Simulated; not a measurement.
# GaN (F-43m): Ga_i (6-fold void), q = +2

One charge state (+2) of a self-interstitial in GaN (F-43m), run in a cell of 54 host atoms with 1 Ga put in.

Method: plane-wave PAW DFT, r2SCAN and HSE06; relaxation and single points of a defect supercell at fixed charge in a uniform background.

This is a report of a sequence of runs, with most program output left out.

In doubt: warnings of the run leave room for a lower electronic state (step 2), so energies may not be the lowest and differences between runs may mislead.

**1. The starting structure**

The cell holds 55 atoms: 28 Ga and 27 N. Its edges and angles: a = 9.542 Å, b = 9.542 Å, c = 9.542 Å, α = 60.0°, β = 60.0°, γ = 60.0°. It derives from GaN (space group F-43m). Nearest the centre at fractional (0.208, 0.875, 0.708): Ga55 at 0.00 Å, Ga35 at 1.86 Å, N6 at 1.86 Å, Ga5 at 1.86 Å, Ga23 at 1.86 Å, N18 at 1.86 Å, N36 at 1.86 Å, N34 at 2.92 Å. The cell carries charge +2.

As a file:

```xyz
55
Lattice="0.0000 6.7473 6.7473 6.7473 0.0000 6.7473 6.7473 6.7473 0.0000" Properties=species:S:1:pos:R:3 pbc="T T T"
Ga    0.0000    0.0000    0.0000
N     1.1245    1.1245    1.1245
Ga    2.2491    2.2491    0.0000
N     3.3736    3.3736    1.1245
Ga    4.4982    4.4982    0.0000
N     5.6227    5.6227    1.1245
Ga    2.2491    0.0000    2.2491
N     3.3736    1.1245    3.3736
Ga    4.4981    2.2491    2.2491
N     5.6228    3.3736    3.3736
Ga    6.7473    4.4982    2.2491
N     7.8719    5.6227    3.3736
Ga    4.4982    0.0000    4.4982
N     5.6227    1.1245    5.6227
Ga    6.7473    2.2491    4.4982
N     7.8719    3.3736    5.6227
Ga    8.9964    4.4982    4.4982
N    10.1209    5.6227    5.6227
Ga    0.0000    2.2491    2.2491
N     1.1245    3.3736    3.3736
Ga    2.2491    4.4981    2.2491
N     3.3736    5.6228    3.3736
Ga    4.4982    6.7473    2.2491
N     5.6227    7.8719    3.3736
Ga    2.2491    2.2491    4.4981
N     3.3736    3.3736    5.6228
Ga    4.4981    4.4981    4.4981
N     5.6228    5.6228    5.6228
Ga    6.7473    6.7473    4.4981
N     7.8719    7.8719    5.6228
Ga    4.4982    2.2491    6.7473
N     5.6227    3.3736    7.8719
Ga    6.7473    4.4981    6.7473
N     7.8719    5.6228    7.8719
Ga    8.9964    6.7473    6.7473
N    10.1209    7.8719    7.8719
Ga    0.0000    4.4982    4.4982
N     1.1245    5.6227    5.6227
Ga    2.2491    6.7473    4.4982
N     3.3736    7.8719    5.6227
Ga    4.4982    8.9964    4.4982
N     5.6227   10.1209    5.6227
Ga    2.2491    4.4982    6.7473
N     3.3736    5.6227    7.8719
Ga    4.4981    6.7473    6.7473
N     5.6228    7.8719    7.8719
Ga    6.7473    8.9964    6.7473
N     7.8719   10.1209    7.8719
Ga    4.4982    4.4982    8.9964
N     5.6227    5.6227   10.1209
Ga    6.7473    6.7473    8.9964
N     7.8719    7.8719   10.1209
Ga    8.9964    8.9964    8.9964
N    10.1209   10.1209   10.1209
Ga   10.6832    6.1850    7.3095
```

Known beforehand: the electronic dielectric constant, 6.00, and the static one, 10.56, computed on the host (DFPT, PBEsol).

The cell's shortest repeat is 9.5 Å.

The total moment is held at 1 μB.

**2. Geometry, r2SCAN**

Each atom starts 0.05 Å or so off its site in a random direction: a symmetric start keeps its symmetry, and would miss off-centre moves and Jahn–Teller distortions. Forces are taken on a 2×2×2 shifted mesh. The cell holds 2 electrons fewer than the neutral one, with a uniform background that keeps it neutral on the whole. The electron count is odd, so at least one spin is unpaired; this run locks the moment at 1 μB.

Contents of qp2_M1.relax/input.yaml:

```yaml
crystal:
  lattice:
    - [0.0, 2.24909695, 2.24909695]
    - [2.24909695, 0.0, 2.24909695]
    - [2.24909695, 2.24909695, 0.0]
  atoms:
    - { symbol: Ga, position: [0.0, 0.0, 0.0] }
    - { symbol: "N", position: [0.25, 0.25, 0.25] }
  supercell: [3, 3, 3]
  defects:
    - { interstitial: { symbol: Ga, position: [0.208333, 0.875, 0.708333] } }
total_charge: 2
basis:
  ecutwfc: 500
  xc_grid: 2
hamiltonian:
  xc: r2scan
  pseudopotentials: { kind: paw, paw: { folder: soft_1 } }
kpoints:
  mp_grid: { grid: [2, 2, 2], shift: [0.5, 0.5, 0.5] }
magnetization:
  spin_polarized: true
  initial_magnetization: 1
  spin_locking: { lock_magnetization: hard }
scf:
  occupations: { method: fixed }
  max_iter: 60
output:
  forces: true
  charged_corrections:
    epsilon: 6.0
    static_epsilon: 10.56
    defect_position: [0.208333, 0.875, 0.708333]
relax:
  f_tol: 0.02
  max_steps: 60
  random_displacement: { amplitude: 0.05, seed: 9633 }
checkpoint:
  write: "../qp2_M1.relax.run"
  compress: false
  write_wavefunctions: true
  write_every: 100000
```

The run is started by

```console
$ dft run input.yaml --threads 32 --pin off --max-ram 84787MiB --backend cuda --events-out ev --progress --plain --runs-dir out --max-vram 78GiB
```

Run time: 13 s. Hardware: 1 × NVIDIA GB200 with 32 threads of Arm Neoverse V2, shared host; peak memory 3.6 GiB.

Relaxation path:

```csv
step,energy less that of the first step (eV),largest force component (eV/Å)
1,0.0000,13.6583
2,-6.6100,4.8991
3,-8.1980,1.4734
4,-8.5452,0.8001
5,-8.8243,0.4609
6,-9.0270,0.3667
7,-9.1082,0.0522
8,-9.1094,0.0148
```

The atoms that moved most (Å, from the sites as typed, ahead of the random displacement, the mean shift of all atoms taken out):

```csv
atom,dx,dy,dz,length
Ga55,0.553,0.553,-0.555,0.958
Ga5,-0.012,-0.237,0.009,0.238
Ga23,-0.010,-0.010,0.237,0.238
Ga35,-0.237,-0.012,0.009,0.237
Ga31,-0.009,0.218,0.011,0.218
Ga1,0.218,-0.009,0.011,0.218
Ga13,-0.011,-0.011,-0.216,0.217
N4,-0.036,-0.040,0.036,0.064
```

The largest force component ends at 0.0148 eV/Å, within the tolerance of 0.02 eV/Å. The energy fell by 9.11 eV, counted from the randomly displaced start.

Neighbours of Ga55 at the end:

```csv
atom,distance (Å)
N6,1.931
N14,1.931
N36,1.931
N18,1.933
Ga13,2.473
Ga35,2.476
Ga31,2.476
Ga1,2.476
Ga5,2.477
Ga23,2.479
```

**3. Levels and charges at this geometry**

This run also reports how far each state near the gap is spread, and the spin density at the nuclei.

Contents of qp2_M1.semi/input.yaml:

```yaml
crystal:
  checkpoint: "../qp2_M1.relax.run"
  host: checkpoint
total_charge: 2
basis:
  ecutwfc: 500
  xc_grid: 2
hamiltonian:
  xc: r2scan
  pseudopotentials: { kind: paw, paw: { folder: soft_1 } }
kpoints:
  mp_grid: { grid: [2, 2, 2], shift: [0.5, 0.5, 0.5] }
magnetization:
  spin_polarized: true
  initial_magnetization: 1
  spin_locking: { lock_magnetization: hard }
scf:
  occupations: { method: fixed }
  max_iter: 60
output:
  forces: true
  charged_corrections:
    epsilon: 6.0
    static_epsilon: 10.56
    defect_position: [0.208333, 0.875, 0.708333]
  eigenvalues: true
  eigenstates: { localisation: true }
  efg: {}
checkpoint:
  read: "../qp2_M1.relax.run"
  write: "../qp2_M1.semi.run"
  compress: false
  write_wavefunctions: false
  write_every: 100000
```

It took 5.3 s on 1 × NVIDIA GB200 with 32 threads; peak memory 2.8 GiB.

From eigenstates.tsv, first k-point; energies on the run's zero. The participation number counts the atoms that a state is spread over, of 55; bands count from 0.

```csv
spin,band,energy (eV),occupation,participation,largest share on,share
down,242,9.030,1.00,23.7,N46,0.11
down,243,9.036,1.00,29.5,N16,0.05
down,244,9.258,1.00,35.2,N46,0.05
down,245,9.258,1.00,35.3,N46,0.05
down,246,9.725,1.00,31.7,N40,0.06
down,247,9.725,1.00,31.7,N44,0.06
down,248,12.442,0.00,47.5,Ga55,0.04
down,249,13.869,0.00,29.4,Ga55,0.10
down,250,14.150,0.00,39.9,Ga23,0.06
down,251,14.153,0.00,40.0,Ga31,0.05
down,252,14.191,0.00,30.0,N18,0.10
up,243,9.007,1.00,29.2,N16,0.05
up,244,9.224,1.00,35.0,N46,0.05
up,245,9.224,1.00,35.0,N46,0.05
up,246,9.693,1.00,31.1,N40,0.06
up,247,9.693,1.00,31.1,N44,0.06
up,248,12.320,1.00,43.7,Ga55,0.05
up,249,13.746,0.00,29.9,Ga55,0.10
up,250,14.052,0.00,37.5,Ga55,0.06
up,251,14.055,0.00,37.9,Ga55,0.06
up,252,14.069,0.00,30.2,N18,0.09
up,253,14.512,0.00,45.7,Ga17,0.06
```

The largest moments in the atoms' spheres: N18 0.05, N14 0.05, N36 0.05, N6 0.05, N16 0.02, Ga55 0.02 μB.

Isotropic hyperfine couplings from the contact spin densities (Fermi contact term with core polarisation, no dipolar part), the largest:

```csv
atom,isotope,distance from the centre (Å),contact spin density (e/Å³),A (MHz)
Ga55,69Ga,0.95,6.06,965.9
Ga17,69Ga,3.73,2.33,370.8
Ga15,69Ga,4.89,2.02,322.8
Ga53,69Ga,3.73,2.01,320.8
Ga11,69Ga,3.73,2.01,320.5
Ga13,69Ga,3.12,0.913,145.6
Ga35,69Ga,2.07,0.895,142.6
Ga5,69Ga,2.08,0.889,141.8
Ga31,69Ga,3.13,0.822,131.0
Ga1,69Ga,3.13,0.821,130.9
```

**4. Single point on the relaxed structure, HSE06**

Exact exchange opens the gap and lessens the self-interaction that spreads bound carriers; this run is a single point, since a relaxation would cost many times more. This run also reports how far each state near the gap is spread, and the spin density at the nuclei.

qp2_M1.hybm/input.yaml, as its differences from qp2_M1.semi/input.yaml of step 3:

```diff
@@ -5,6 +5,6 @@
 basis:
-  ecutwfc: 500
+  ecutwfc: 420
   xc_grid: 2
 hamiltonian:
-  xc: r2scan
+  xc: hse06
   pseudopotentials: { kind: paw, paw: { folder: soft_1 } }
@@ -29,4 +29,3 @@
 checkpoint:
-  read: "../qp2_M1.relax.run"
-  write: "../qp2_M1.semi.run"
+  write: "../qp2_M1.hybm.run"
   compress: false
```

Wall time 33 s (1 × NVIDIA GB200 with 32 threads); peak memory 4.2 GiB; 4.5 min of CPU time.

Under HSE06 at a 2×2×2 shifted mesh the largest force component on this structure is 0.05 eV/Å.

The largest moments in the atoms' spheres: N18 0.05, N14 0.05, N36 0.05, N6 0.05, Ga55 0.02, N16 0.02 μB.

Isotropic hyperfine couplings from the contact spin densities (Fermi contact term with core polarisation, no dipolar part), the largest:

```csv
atom,isotope,distance from the centre (Å),contact spin density (e/Å³),A (MHz)
Ga55,69Ga,0.95,6.44,1026.5
Ga17,69Ga,3.73,2.22,354.5
Ga15,69Ga,4.89,1.91,304.7
Ga53,69Ga,3.73,1.89,302.0
Ga11,69Ga,3.73,1.89,301.5
```

From the caveats of place-levels on the HSE06 run of this state at a 2×2×2 shifted mesh, each cut to its opening words:

- charge +2 (1 μB): how wide its charge is, is not read beside other atoms or cores, and a band state would take no correction
- charge +2 (1 μB): the far atoms show a dipole or second moment of the defect's charge, for which the correction takes or leaves out 0.136 eV: further moments aren't read, and [...]
- charge +2 (1 μB): flagged: stability check not made

**5. Summary of results**

| Property | Result |
| --- | --- |
| charge | +2 |
| total moment | 1.00 μB, locked in the input |
| energy gained in the first finished relaxation of this state as set up | 9.11 eV, from the start as set up |
| largest displacement from the places given at the start (r2SCAN) | 0.96 Å |
| neighbours of Ga55 (r2SCAN) | N 1.93, N 1.93, N 1.93, N 1.93, Ga 2.47, Ga 2.48, Ga 2.48, Ga 2.48, Ga 2.48, Ga 2.48 Å |
| correction by place-levels, image charge and alignment (HSE06) | 1.68 eV |
| states at the filling edge (r2SCAN, 2×2×2 shifted mesh) | highest filled above lowest empty |
| largest moment in an atom's sphere (r2SCAN, 2×2×2 shifted mesh) | 0.05 μB on N18, 1.8 Å from the centre; 3 others come within a tenth of that |
| states at the filling edge (HSE06, 2×2×2 shifted mesh) | highest filled above lowest empty |
| largest moment in an atom's sphere (HSE06, 2×2×2 shifted mesh) | 0.05 μB on N18, 1.8 Å from the centre; 3 others come within a tenth of that |

What this shows: At charge +2 the cell relaxes by 9.11 eV from its start (a figure that depends in part on that start) in its first finished relaxation; after the last one (r2SCAN) atoms stand up to 0.96 Å from the places given at the start. place-levels (HSE06) holds charge +2 at 1 μB, and puts (+3/+2) at 2.96 eV and (+2/+1) at 3.36 eV (no change of the lowest state) above the valence top, with a gap of 3.00 eV. The energy fell by 9.109 eV from the randomly displaced start; against the sites as typed, Ga55 ends farthest off, by 0.96 Å, once the mean shift is taken out. Ga55 ends 0.95 Å from where it was put, so the defect's name tells the start alone. Under r2SCAN at a 2×2×2 shifted mesh, the highest filled level lies above the lowest empty one, over k-points or spin channels, which fixed occupations don't describe. Under r2SCAN at a 2×2×2 shifted mesh, the place-levels run that reads this state adds a band-filling term of -0.04 eV, which it does where it finds carriers beyond a band edge of the host. Under r2SCAN the spin or a carrier reads as spread out; as far as it is, those hyperfine couplings shrink as the cell grows and aren't those of a centre alone. Under HSE06 at a 2×2×2 shifted mesh, the highest filled level lies above the lowest empty one, over k-points or spin channels, which fixed occupations don't describe. Keep in mind (r2SCAN results): r2SCAN makes the gap too small and tends to spread out bound carriers.

[Logs are printed without paths, hosts, clocks, repeated set-up lines and the standing remarks that a program may print on its own settings, such as how far it seeks lower states.]

[Hosts, paths, dates, database ids (printed as entryN), source tags and the programs' standing remarks are cut or masked in the printed files.]

[A defect's name tells the site on which it was built; relaxed atoms can leave that site.]

[For some hosts the program warned that the k-mesh of the response run may be too coarse for force constants and the static dielectric constant; such warnings are not shown here.]
